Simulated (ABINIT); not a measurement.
# A GW chain in ABINIT: SnS2 (P6_3mc), part 3 of 3

Aim: the G0W0 gap of SnS2 (P6_3mc) on PBEsol, step by step.

ABINIT 10.8.3; PBEsol and many-body steps on it, plane waves. Known limits of the many-body steps: not at the basis limit; no spin-orbit coupling; coarse k mesh.

So far. Step 3 (Bands along the symmetry lines): The gap is 1.316 eV, −0.016 eV from the run before at this level. Step 4 (Empty states on the mesh, 3×3×1 mesh, 183 bands): On this mesh the gap is 1.901 eV. The earlier step found 1.332 eV, so this mesh misses an edge.

**5. Screening, 3×3×1 mesh, 167 bands, screening to 130.6 eV**

The RPA dielectric matrix is built and inverted for each q.

This step: RPA screening on PBEsol, plane waves, norm-conserving pseudopotentials.

File run.abi:

```
acell 3*1.0 Angstrom
rprim 
  3.675846880480 -0.000000000020 0.000000000000
  -1.837923440222 3.183376778928 0.000000000000
  0.000000000000 0.000000000000 12.338948620000
ntypat 2
znucl 50 16
natom 6
typat 1 1 2 2 2 2
xred 
  0.333333333333 0.666666666667 0.625000000000
  0.666666666667 0.333333333333 0.125000000000
  0.666666666667 0.333333333333 0.743404120000
  0.333333333333 0.666666666667 0.243404120000
  0.000000000000 0.000000000000 0.006587810000
  0.000000000000 0.000000000000 0.506587810000
pp_dirpath "pseudos"
pseudos "Sn.upf, S.upf"
ecut 38
ngkpt 3 3 1
nshiftk 1
shiftk 0 0 0
kptopt 1
chksymbreak 0
istwfk *1
occopt 1
irdwfk 1
optdriver 3
nband 167
ecuteps 4.8
inclvkb 2
awtr 1
symchi 1
indata_prefix "in"
outdata_prefix "out"
tmpdata_prefix "tmp"
```

On the command line:

```
> OMP_NUM_THREADS=1 mpirun -n 8 abinit run.abi > log
```

Numbers of over 12 decimals in the logs are rounded to 6 here.

The program printed:

```text
.Version 10.8.3 of ABINIT. v10.8.2 released Aug 2026.

 Symmetries : space group P6_3 m c (#186); Bravais hP (primitive hexag.)
[... echo of the input left out ...]
== DATASET  1 ==================================================================
-   mpi_nproc: 8, omp_nthreads: 1 (-1 if OMP is not activated)

--- !DatasetInfo
iteration_state: {dtset: 1, }
dimensions: {natom: 6, nkpt: 3, mband: 167, nsppol: 1, nspinor: 1, nspden: 1, mpw: 11033, }
cutoff_energies: {ecut:  38.0, pawecutdg:  -1.0, }
electrons: {nelect:   6.80000000E+01, charge:   0.00000000E+00, occopt:   1.00000000E+00, tsmear:   1.00000000E-02, }

 SCREENING: Calculation of the susceptibility and dielectric matrices

 Based on a program developped by R.W. Godby, V. Olevano, G. Onida, and L. Reining.
 Incorporated in ABINIT by V. Olevano, G.-M. Rignanese, and M. Torrent.
.Using double precision arithmetic ; gwpc =  8

[... cell and pseudopotentials left out ...]
--------------------------------------------------------------------------------

 ==== K-mesh for the wavefunctions ====
 Number of points in the irreducible wedge :     3
[... list of points left out ...]
 Together with 12 symmetry operations and time-reversal symmetry
 yields     9 points in the full Brillouin Zone.

 ==== Q-mesh for the screening function ====
 Number of points in the irreducible wedge :     3
[... list of points left out ...]
 Together with 12 symmetry operations and time-reversal symmetry
 yields     9 points in the full Brillouin Zone.

 setmesh: FFT mesh size selected  =    24x   24x   90
          total number of points  =        51840

 vcoul_init : cutoff-mode = AUXILIARY_FUNCTION
 q-points for optical limit:   1
     1)      0.000010    0.000020    0.000030

- screening: taking advantage of time-reversal symmetry
- Maximum band index for partially occupied states nbvw = 34
- Remaining bands to be divided among processors   nbcw = 133
- Number of bands treated by each node ~16

 Number of electrons calculated from density =   68.0000; Expected =   68.0000
 average of density, n =  0.069789
 r_s =    1.5067
 omega_plasma =   25.4830 [eV]

 calculating chi0 at frequencies [eV] :
  1    0.000000E+00    0.000000E+00
  2    0.000000E+00    2.548296E+01

--------------------------------------------------------------------------------
  q-point number  1        q = ( 0.000000, 0.000000, 0.000000) [r.l.u.]
--------------------------------------------------------------------------------
[... chi0 elements left out ...]
 For q-point:  0.000010 0.000020 0.000030
  dielectric constant =  12.3024
  dielectric constant without local fields =  13.9266

  Average fulfillment of the sum rule on Im[epsilon] for q-point    1 :     56.95  [%]
[... wings left out ...]
  q-point number  2        q = ( 0.333333, 0.000000, 0.000000) [r.l.u.]
--------------------------------------------------------------------------------
[... chi0 elements left out ...]
  Average fulfillment of the sum rule on Im[epsilon] for q-point    2 :     54.98  [%]

 [... 1 further q-points ...]
```

It took 59 s on 8 MPI ranks of Arm Neoverse N1, shared host; peak memory 2.4 GiB.

This step gave:

- ε∞ with local fields, on this mesh, along the program's q direction: 12.30
- the same without local fields: 13.93
- plasma frequency: 25.48 eV
- plane waves in the screening matrix: 497

Local fields lower ε∞ by 12 %. On a Γ-centred mesh this coarse the value itself is usually too large, while a short band sum pulls it down.

**6. Self-energy, 3×3×1 mesh, 167 bands, screening to 130.6 eV**

The self-energy is evaluated for the states that the input lists, and the levels follow from it, in one-shot runs by the linearised quasiparticle equation.

This step: G0W0 on PBEsol, plane waves, norm-conserving pseudopotentials.

run.abi, as its differences from that of step 5:

```diff
@@ -27,8 +27,17 @@
 irdwfk 1
-optdriver 3
+optdriver 4
 nband 167
+gwcalctyp 0
+ecutsigx 38
+symsigma 1
+nkptgw 2
+kptgw 
+  0.0000000000 0.0000000000 0.0000000000
+  0.3333333333 0.0000000000 0.0000000000
+bdgw 
+  32 36
+  33 36
 ecuteps 4.8
-inclvkb 2
-awtr 1
-symchi 1
+irdscr 1
+ppmodel 1
 indata_prefix "in"
```

The program printed:

```text
.Version 10.8.3 of ABINIT. v10.8.2 released Aug 2026.

 Symmetries : space group P6_3 m c (#186); Bravais hP (primitive hexag.)
[... echo of the input left out ...]
== DATASET  1 ==================================================================
-   mpi_nproc: 8, omp_nthreads: 1 (-1 if OMP is not activated)

--- !DatasetInfo
iteration_state: {dtset: 1, }
dimensions: {natom: 6, nkpt: 3, mband: 167, nsppol: 1, nspinor: 1, nspden: 1, mpw: 11033, }
cutoff_energies: {ecut:  38.0, pawecutdg:  -1.0, }
electrons: {nelect:   6.80000000E+01, charge:   0.00000000E+00, occopt:   1.00000000E+00, tsmear:   1.00000000E-02, }

 SIGMA: Calculation of the GW corrections

 Based on a program developped by R.W. Godby, V. Olevano, G. Onida, and L. Reining.
 Incorporated in ABINIT by V. Olevano, G.-M. Rignanese, and M. Torrent.
.Using double precision arithmetic ; gwpc =  8

[... cell and pseudopotentials left out ...]
--------------------------------------------------------------------------------

 ==== K-mesh for the wavefunctions ====
 Number of points in the irreducible wedge :     3
[... list of points left out ...]
 Together with 12 symmetry operations and time-reversal symmetry
 yields     9 points in the full Brillouin Zone.

 ==== Q-mesh for screening function ====
 Number of points in the irreducible wedge :     3
[... list of points left out ...]
 Together with 12 symmetry operations and time-reversal symmetry
 yields     9 points in the full Brillouin Zone.

 vcoul_init : cutoff-mode = AUXILIARY_FUNCTION
 q-points for optical limit:   1
     1)      0.000010    0.000020    0.000030
 setmesh: FFT mesh size selected  =    45x   45x  144
          total number of points  =       291600

 Number of electrons calculated from density =   68.0000; Expected =   68.0000
 average of density, n =  0.069789
 r_s =    1.5067
 omega_plasma =   25.4830 [eV]

 === KS Band Gaps ===
  >>>> For spin  1
   Minimum direct gap =   1.9581 [eV], located at k-point      :   0.0000  0.0000  0.0000
   Fundamental gap    =   1.9007 [eV], Top of valence bands at :   0.0000  0.0000  0.0000
                                       Bottom of conduction at :   0.3333  0.0000  0.0000
 SIGMA fundamental parameters:
 PLASMON POLE MODEL  1
 number of plane-waves for SigmaX                11033
 number of plane-waves for SigmaC and W            497
 number of plane-waves for wavefunctions         11033
 number of bands                                   167
 number of independent spin polarizations            1
 number of spinorial components                      1
 number of k-points in IBZ                           3
 number of q-points in IBZ                           3
 number of symmetry operations                      12
 number of k-points in BZ                            9
 number of q-points in BZ                            9
 number of frequencies for dSigma/dE                 9
 frequency step for dSigma/dE [eV]                0.25
 number of omega for Sigma on real axis              0
 max omega for Sigma on real axis  [eV]           0.00
 zcut for avoiding poles [eV]                     0.10

 EPSILON^-1 parameters (SCR file):
 dimension of the eps^-1 matrix on file            497
 dimension of the eps^-1 matrix used               497
 number of plane-waves for wavefunctions         11033
 number of bands                                   167
 number of q-points in IBZ                           3
 number of frequencies                               2
 number of real frequencies                          1
 number of imag frequencies                          1

 matrix elements of self-energy operator (all in [eV])

 Perturbative Calculation

--- !SelfEnergy_ee
iteration_state: {dtset: 1, }
kpoint     : [   0.000,    0.000,    0.000, ]
spin       : 1
KS_gap     :    1.958
QP_gap     :    3.054
Delta_QP_KS:    1.096
data: !SigmaeeData |
     Band     E0 <VxcDFT>   SigX SigC(E0)      Z dSigC/dE  Sig(E)    E-E0       E
       32   3.733 -13.600 -16.567   2.442   0.766  -0.306 -14.002  -0.402   3.331
       33   3.733 -13.600 -16.567   2.442   0.766  -0.306 -14.002  -0.402   3.331
       34   3.833 -13.191 -16.329   2.535   0.764  -0.308 -13.652  -0.461   3.372
       35   5.791 -12.841  -8.712  -3.330   0.794  -0.260 -12.206   0.634   6.425
       36   6.769 -13.733  -9.378  -3.415   0.787  -0.270 -12.993   0.739   7.508

--- !SelfEnergy_ee
iteration_state: {dtset: 1, }
kpoint     : [   0.333,    0.000,    0.000, ]
spin       : 1
KS_gap     :    1.982
QP_gap     :    3.040
Delta_QP_KS:    1.058
data: !SigmaeeData |
     Band     E0 <VxcDFT>   SigX SigC(E0)      Z dSigC/dE  Sig(E)    E-E0       E
       33   3.705 -13.124 -16.233   2.501   0.766  -0.306 -13.589  -0.465   3.240
       34   3.752 -13.474 -16.427   2.411   0.766  -0.306 -13.889  -0.415   3.337
       35   5.733 -12.635  -8.694  -3.128   0.791  -0.264 -11.992   0.643   6.376
       36   5.996 -12.763  -8.698  -3.221   0.791  -0.265 -12.096   0.667   6.663

== END DATASET(S) ==============================================================
================================================================================

 -outvars: echo values of variables after computation  --------
           etotal      0.0000000000E+00
            nband         167
             nkpt           3
          spgroup         186
 [... the other variables as echoed above ...]

 Calculation completed.
```

The job ended after 26 s (8 MPI ranks; peak memory 2.4 GiB).

This step gave:

- G0W0 gap on the points computed: 3.004 eV
- starting gap on the mesh: 1.901 eV
- k of the valence top: 0, 0, 0
- k of the conduction bottom: 0.3333, 0, 0
- Z at the valence top: 0.764
- Z at the conduction bottom: 0.791
- least direct G0W0 gap on the computed points: 3.039 eV

The gap on the mesh goes from 1.90 eV to 3.00 eV, a correction of +1.10 eV. The start differs from the 1.33 eV found before because the two sample other k points.

Limits: finite bands, cutoff and mesh; no spin-orbit coupling; coarse k mesh. v1 is the top filled band, c1 the lowest empty one. The levels before and after the correction (eV, zero at the valence-band top of each column):

|  | conduction bottom | valence top |
| --- | --- | --- |
| Kohn-Sham | 1.90 | 0.00 |
| G0W0 | 3.00 | 0.00 |

|  | level | energy (eV) |
| --- | --- | --- |
| Kohn-Sham | Γ v3-v2 | -0.099 |
| Kohn-Sham | Γ v1 | 0.000 |
| Kohn-Sham | Γ c1 | 1.958 |
| Kohn-Sham | Γ c2 | 2.936 |
| Kohn-Sham | (0.333 0 0) v2 | -0.128 |
| Kohn-Sham | (0.333 0 0) v1 | -0.081 |
| Kohn-Sham | (0.333 0 0) c1 | 1.901 |
| Kohn-Sham | (0.333 0 0) c2 | 2.163 |
| G0W0 | Γ v3-v2 | -0.041 |
| G0W0 | Γ v1 | 0.000 |
| G0W0 | Γ c1 | 3.053 |
| G0W0 | Γ c2 | 4.136 |
| G0W0 | (0.333 0 0) v2 | -0.132 |
| G0W0 | (0.333 0 0) v1 | -0.035 |
| G0W0 | (0.333 0 0) c1 | 3.004 |
| G0W0 | (0.333 0 0) c2 | 3.291 |

**7. Where the time went**

Times are wall times on the hardware named with each run, good to a factor of about two.

| step | time | share | memory (GiB) |
| --- | --- | --- | --- |
| ground state | 90 s | 18 % | 1.1 |
| bands along the symmetry lines | 3.6 min | 44 % | 1.2 |
| empty states on the mesh | 1.7 min | 20 % | 0.42 |
| screening | 59 s | 12 % | 2.4 |
| self-energy | 26 s | 5 % | 2.4 |

**8. Summary of results**

| Property | Result |
| --- | --- |
| PBEsol gap | 1.32 eV, indirect |
| G0W0 gap on the mesh | 3.00 eV |
| G0W0 gap over the zone (rigid shift) | 2.42 eV |
| GW settings | 3×3×1 mesh, 167 bands, screening to 130.6 eV, Godby-Needs plasmon pole |
| known limits | not at the basis limit; no spin-orbit coupling; coarse k mesh |

What this shows: G0W0 moves the gap on the mesh from 1.90 eV to 3.00 eV (+1.10 eV), with Z of 0.76 and 0.79 at the edges. The mesh misses the band edges by 0.58 eV in all; a rigid shift gives 2.42 eV for the zone. Local fields lower the RPA ε∞ on this mesh from 13.93 to 12.30; a Γ-centred mesh this coarse tends to raise both, most where the direct gap is narrow, while a short band sum lowers them. Only 2 of the mesh's irreducible points were corrected, so a valley elsewhere could overtake. The dearest step here is «bands along the symmetry lines». Bands and cutoff are finite, so the gap is not at the basis limit. The miss can reach some tenths of an eV and take either sign; the mesh is an error of its own. In the G0W0 run levels were corrected at 2 k points alone, so a gap called «on the mesh» is the least over those, and an edge elsewhere would be missed. A denser mesh or path gives a starting gap of 1.32 eV: the GW mesh misses a band edge, so its gaps are not the fundamental one. The 3×3×1 mesh is coarse for this cell, which bears on the long-range parts of exchange and screening. The many-body steps are scalar-relativistic: spin-orbit coupling is not in them.

[Paths, hosts, dates, memory and timing lines, banners, echoed tables and standing remarks are left out of the program output.]

[Logs are printed without paths, hosts, clocks, repeated set-up lines and the standing remarks that a program may print on its own settings, such as how far it seeks lower states.]

[Runs of the session that timed out or met a known fault of the program may be left out.]

[Hosts, paths, dates, database ids (printed as entryN), source tags and the programs' standing remarks are cut or masked in the printed files.]

[G0W0 gaps are taken among the corrected bands and points alone; a level outside them can change the order at an edge.]

[Where the unnamed code stands beside ABINIT at settings called matched, ABINIT's density can come from a denser mesh and the files from another edition; pairs whose starting gaps differed by over 0.03 eV were left out, so agreement reads better than it is.]
